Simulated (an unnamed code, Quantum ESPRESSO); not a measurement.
# The work function of Na(110), 5 layers, one monolayer of Ga on hollow sites, level by level, part 5 of 7

Aim: the work function of each face of Na(110), 5 layers, one monolayer of Ga on hollow sites, and how it moves with functional, pseudopotentials and boundary condition.

Quantum ESPRESSO 7.5; plane-wave DFT, PBE, GBRV ultrasoft pseudopotentials; geometry and cross-check by the unnamed code with PAW datasets.

So far. Step 10 (Self-consistent run: open boundaries by the effective …): The upper level is 3.860 eV against 3.859 eV from the periodic run.

## (11) Self-consistent run: vdW-DF-cx, GBRV ultrasoft

The geometry stays; functional or pseudopotentials change.

Level of this step: plane-wave DFT, vdW-DF-cx, GBRV ultrasoft pseudopotentials made under PBE (Quantum ESPRESSO 7.5). input_dft overrides the functional of the files.

File gbrv-vdw-df-cx.in:

```
&control
  prefix = 'gbrv-vdw-df-cx'
  outdir = './out'
  pseudo_dir = './pseudo'
  calculation = 'scf'
  tprnfor = .true.
/
&system
  ibrav = 0
  nat = 6
  ntyp = 2
  ecutwfc = 40
  ecutrho = 200
  input_dft = 'vdw-df-cx'
  occupations = 'smearing'
  smearing = 'mv'
  degauss = 0.02
  assume_isolated = 'esm'
  esm_bc = 'bc1'
/
&electrons
  conv_thr = 1e-07
  mixing_beta = 0.4
  electron_maxstep = 120
  mixing_mode = 'local-TF'
/
ATOMIC_SPECIES
  Na  22.9898  na_pbe_v1.5.uspp.F.UPF
  Ga  69.7230  ga_pbe_v1.4.uspp.F.UPF
CELL_PARAMETERS angstrom
  2.99106168440000 -2.11500000000000 0.00000000000000
  2.99106168440000 2.11500000000000 0.00000000000000
  0.00000000000000 0.00000000000000 30.96424673770000
ATOMIC_POSITIONS crystal
  Na  0.000000000000 0.000000000000 -0.230332585327
  Na  0.500000000000 0.500000000000 -0.133735315927
  Na  0.000000000000 0.000000000000 -0.037138046427
  Na  0.485208392528 0.485208392528 0.058476002636
  Na  -0.031943388311 -0.031943388311 0.155202664571
  Ga  0.409922980898 0.409922980898 0.230332585327
K_POINTS automatic
  8 8 1 0 0 0
```

Started as:

```
$ OMP_NUM_THREADS=1 mpirun -n 4 pw.x -nk 4 -in gbrv-vdw-df-cx.in > gbrv-vdw-df-cx.out
```

Log:

```text
[banner, memory and clock lines left out]
Program PWSCF v.7.5 starts
[citation notice left out]

[...]
Message from routine setup:
[...]
bravais-lattice index     =            0
     lattice parameter (alat)  =       6.9226  a.u.
     unit-cell volume          =    2643.7651 (a.u.)^3
     number of atoms/cell      =            6
     number of atomic types    =            2
     number of electrons       =        64.00
     number of Kohn-Sham states=           38
     kinetic-energy cutoff     =      40.0000  Ry
     charge density cutoff     =     200.0000  Ry
     scf convergence threshold =      1.0E-07
     mixing beta               =       0.4000
     number of iterations used =            8  local-TF  mixing
     Exchange-correlation= VDW-DF-CX
                           (   1   4  27   0   1   0   0)

     Effective Screening Medium Method
     Boundary Conditions: Vacuum-Slab-Vacuum
     total charge in unit cell        =   0.0000
     grid points for fit at edges     =        4

[...]
PseudoPot. # 1 for Na read from file:
     ./pseudo/na_pbe_v1.5.uspp.F.UPF
     Pseudo is Ultrasoft, Zval =  9.0
     Generated by new atomic code, or converted to UPF format
     Using radial grid of  819 points,  5 beta functions with:
                l(1) =   0
                l(2) =   0
                l(3) =   1
                l(4) =   1
                l(5) =   2
     Q(r) pseudized with  8 coefficients,  rinner =    1.250   1.250   1.250
                                                       1.250   1.250

     PseudoPot. # 2 for Ga read from file:
     ./pseudo/ga_pbe_v1.4.uspp.F.UPF
     Pseudo is Ultrasoft + core correction, Zval = 19.0
     Generated by new atomic code, or converted to UPF format
     Using radial grid of  871 points,  6 beta functions with:
                l(1) =   0
                l(2) =   0
                l(3) =   1
                l(4) =   1
                l(5) =   2
                l(6) =   2
     Q(r) pseudized with  8 coefficients,  rinner =    1.250   1.250   1.250
                                                       1.250   1.250

     atomic species   valence    mass     pseudopotential
     Na                9.00    22.98980     Na( 1.00)
     Ga               19.00    69.72300     Ga( 1.00)

      2 Sym. Ops. (no inversion) found

[...]
number of k points=    21  Marzari-Vanderbilt smearing, width (Ry)=  0.0200
[...]
Dense  grid:   126247 G-vectors     FFT dimensions: (  32,  32, 270)

     Smooth grid:    90165 G-vectors     FFT dimensions: (  27,  27, 240)

     Initial potential from superposition of free atoms

     starting charge      62.9685, renormalised to      64.0000

     negative rho (up, down):  1.971E-03 0.000E+00

     %%%%%%%%%%%%%%%%%%%%%%%%%%%%%%%%%%%%%%%%%%%%%%%%%%%%%%%%%%%%%%%%%%%%%%%%
     %                                                                      %
     % You are using vdW-DF, which was implemented by the Thonhauser group. %
     % possible and the two reviews that describe the various versions:     %
     %                                                                      %
     %                                                                      %
     % If you are calculating stress with vdW-DF, please also cite:         %
     %                                                                      %
     %                                                                      %
     %%%%%%%%%%%%%%%%%%%%%%%%%%%%%%%%%%%%%%%%%%%%%%%%%%%%%%%%%%%%%%%%%%%%%%%%

     %%%%%%%%%%%%%%%%%%%%%%%%%%%%%%%%%%%%%%%%%%%%%%%%%%%%%%%%%%%%%%%%%%%%%%%%
     %                                                                      %
     %  vdW-DF NEWS:                                                        %
     %                                                                      %
     %  * vdW-DF3 is now available. DOI: 10.1021/acs.jctc.0c00471           %
     %    use with input_dft = 'vdW-DF3-opt1' or 'vdW-DF3-opt2'             %
     %                                                                      %
     %  * Unscreened and range-separated hybrid vdW-DF-cx functionals       %
     %    DOI: 10.1063/1.4986522 and 10.1088/1361-648X/ac2ad2               %
     %    use with input_dft = 'vdW-DF-cx0'    and 'vdW-DF-ahcx'            %
     %  * Unscreened and range-separated hybrid vdW-DF2-b86r functionals    %
     %    DOI: 10.1063/1.4986522 and DOI: 10.1103/PhysRevX.12.041003        %
     %    use with input_dft = 'vdW-DF2-br0' and 'vdW-DF2-ahbr'             %
     %                                                                      %
     %%%%%%%%%%%%%%%%%%%%%%%%%%%%%%%%%%%%%%%%%%%%%%%%%%%%%%%%%%%%%%%%%%%%%%%%

     Starting wfcs are   37 randomized atomic wfcs +    1 random wfcs

     Self-consistent Calculation

     iteration #  1     ecut=    40.00 Ry     beta= 0.40
     Davidson diagonalization with overlap
     ethr =  1.00E-02,  avg # of iterations = 41.1

     negative rho (up, down):  1.465E+00 0.000E+00

     total energy              =    -432.31313166 Ry
     estimated scf accuracy    <    2527.42487694 Ry

     iteration #  2     ecut=    40.00 Ry     beta= 0.40
[...]
c_bands:  3 eigenvalues not converged
     c_bands:  5 eigenvalues not converged
     c_bands:  4 eigenvalues not converged
     c_bands:  1 eigenvalues not converged
[...]
negative rho (up, down):  7.596E-01 0.000E+00

[...]
total energy              =    -331.63241001 Ry
     estimated scf accuracy    <    7198.18672128 Ry

     iteration #  3     ecut=    40.00 Ry     beta= 0.40
[...]
c_bands:  2 eigenvalues not converged
     c_bands:  1 eigenvalues not converged
     c_bands:  1 eigenvalues not converged
     c_bands:  3 eigenvalues not converged
[...]
negative rho (up, down):  1.792E+00 0.000E+00

[...]
total energy              =    -809.68750202 Ry
     estimated scf accuracy    <     675.25661446 Ry

     iteration #  4     ecut=    40.00 Ry     beta= 0.40
[...]
c_bands:  1 eigenvalues not converged
[...]
negative rho (up, down):  1.209E+00 0.000E+00

[...]
total energy              =    -896.87778748 Ry
     estimated scf accuracy    <      47.57731449 Ry

     iteration #  5     ecut=    40.00 Ry     beta= 0.40
[...]
negative rho (up, down):  2.290E-01 0.000E+00

[...]
total energy              =    -890.59314158 Ry
     estimated scf accuracy    <      38.94643171 Ry

     iteration #  6     ecut=    40.00 Ry     beta= 0.40
[...]
negative rho (up, down):  4.609E-01 0.000E+00

[...]
total energy              =    -892.49144834 Ry
     estimated scf accuracy    <      35.14035132 Ry

[...]
iteration # 86     ecut=    40.00 Ry     beta= 0.40
[...]
c_bands:  2 eigenvalues not converged
     c_bands:  2 eigenvalues not converged
     c_bands:  2 eigenvalues not converged
[...]
negative rho (up, down):  2.006E-04 0.000E+00

[...]
total energy              =    -890.79912512 Ry
     estimated scf accuracy    <       0.00000228 Ry

     iteration # 87     ecut=    40.00 Ry     beta= 0.40
[...]
c_bands:  1 eigenvalues not converged
[...]
negative rho (up, down):  1.917E-04 0.000E+00

[...]
total energy              =    -890.79931539 Ry
     estimated scf accuracy    <       0.00001511 Ry

     iteration # 88     ecut=    40.00 Ry     beta= 0.40
[...]
negative rho (up, down):  1.457E-04 0.000E+00

[...]
total energy              =    -890.79932056 Ry
     estimated scf accuracy    <       0.00000597 Ry

     iteration # 89     ecut=    40.00 Ry     beta= 0.40
[...]
negative rho (up, down):  1.183E-04 0.000E+00

[...]
End of self-consistent calculation

          k = 0.0000 0.0000 0.0000 ( 11199 PWs)   bands (ev):

   -97.9469 -97.9217 -97.8963 -56.7071 -56.4871 -56.4868 -56.4391 -56.1526
   -28.6238 -28.5978 -28.5966 -28.3986 -28.3949 -28.3871 -28.3862 -28.3810
   -28.3800 -28.3458 -28.3383 -28.3322 -28.0657 -28.0596 -28.0443 -18.3964
   -18.3806 -18.3590 -18.3502 -18.3291 -10.1140  -6.5290  -6.1101  -5.4429
    -4.6443  -3.7314  -2.8658  -1.6683  -1.0102  -0.2085

          k = 0.0765 0.1083 0.0000 ( 11228 PWs)   bands (ev):

   -97.9469 -97.9218 -97.8964 -56.7070 -56.4870 -56.4867 -56.4390 -56.1525
   -28.6234 -28.6007 -28.5973 -28.3979 -28.3947 -28.3891 -28.3884 -28.3826
   -28.3816 -28.3456 -28.3402 -28.3338 -28.0653 -28.0615 -28.0462 -18.3945
   -18.3817 -18.3559 -18.3514 -18.3289  -9.9526  -6.3270  -5.9103  -5.2470
    -4.4534  -3.5456  -2.6847  -1.4787  -0.8321  -0.2400

[...]
the Fermi energy is    -3.4309 ev

!    total energy              =    -890.79930255 Ry
     estimated scf accuracy    <       0.00000006 Ry
     smearing contrib. (-TS)   =       0.00024511 Ry
     internal energy E=F+TS    =    -890.79954766 Ry

     The total energy is F=E-TS. E is the sum of the following terms:
     one-electron contribution =   11907.19339371 Ry
     hartree contribution      =   -5963.57149755 Ry
     xc contribution           =    -118.43990253 Ry
     ewald contribution        =   -6715.98154130 Ry

     convergence has been achieved in  89 iterations

     negative rho (up, down):  1.183E-04 0.000E+00

     Forces acting on atoms (cartesian axes, Ry/au):

     atom    1 type  1   force =     0.00001194    0.00000000   -0.00034747
     atom    2 type  1   force =     0.00004845    0.00000000    0.00017810
     atom    3 type  1   force =    -0.00001448   -0.00000000   -0.00057471
     atom    4 type  1   force =     0.00003925   -0.00000000    0.00038559
     atom    5 type  1   force =     0.00011368    0.00000000    0.00139163
     atom    6 type  2   force =    -0.00019884   -0.00000000    0.00026201

     Total force =     0.001641     Total SCF correction =     0.000808
     SCF correction compared to forces is large: reduce conv_thr to get better values

[...]
```

This step gave:

* free energy: -12119.9419 eV
* Fermi energy: -3.431 eV
* vacuum line at the lower end of the cell, over the Fermi level: 2.897 eV
* vacuum line at the upper end of the cell, over the Fermi level: 3.964 eV

The potential energy, planar mean oscillates, so the rows of the table below give means over windows of 2.98 Å about each position, cut where the curve ends. Its maxima inside the range that stand out by 2 % of the span (Å: eV): -7.1: 23.4, -5.6: 1.74, -4.1: 23.5, -2.6: 1.78, -1.1: 23.6, 0.3: 1.72, 1.8: 23.5, 3.3: 1.74, 4.8: 23.8. Its minima: -7.9: 0.0684, -6.3: 0.512, -4.9: 0.377, -3.3: 0.485, -1.9: 0.469, -0.3: 0.458, 1.0: 0.422, 2.6: 0.454, 4.0: 0.534, 7.1: -7.11.

Electrostatic potential energy of an electron; zero at the Fermi level. Potential energy, planar mean against z; means over each step:

```
 z (Å)  potential energy, planar mean (eV)
-13.99                                2.90
-11.01                                2.84
 -8.03                                7.26
 -5.05                                7.11
 -2.07                                7.15
  0.91                                7.12
  3.89                                7.24
  6.87                               -1.68
  9.85                                3.76
 12.83                                3.96
```

The upper face goes from 3.860 eV (PBE, GBRV) to 3.964 eV, a change of +0.104 eV.

(Part 5 of 7 ends here.)

[Logs are printed without paths, hosts, clocks, repeated set-up lines and the standing remarks that a program may print on its own settings, such as how far it seeks lower states.]

[Hosts, paths, dates, database ids (printed as entryN), source tags and the programs' standing remarks are cut or masked in the printed files.]

[Maps of the electrostatic potential energy from the unnamed code leave out the sawtooth potential of an applied field or a dipole correction, so their vacuum need not be flat; planar profiles and work functions include it.]
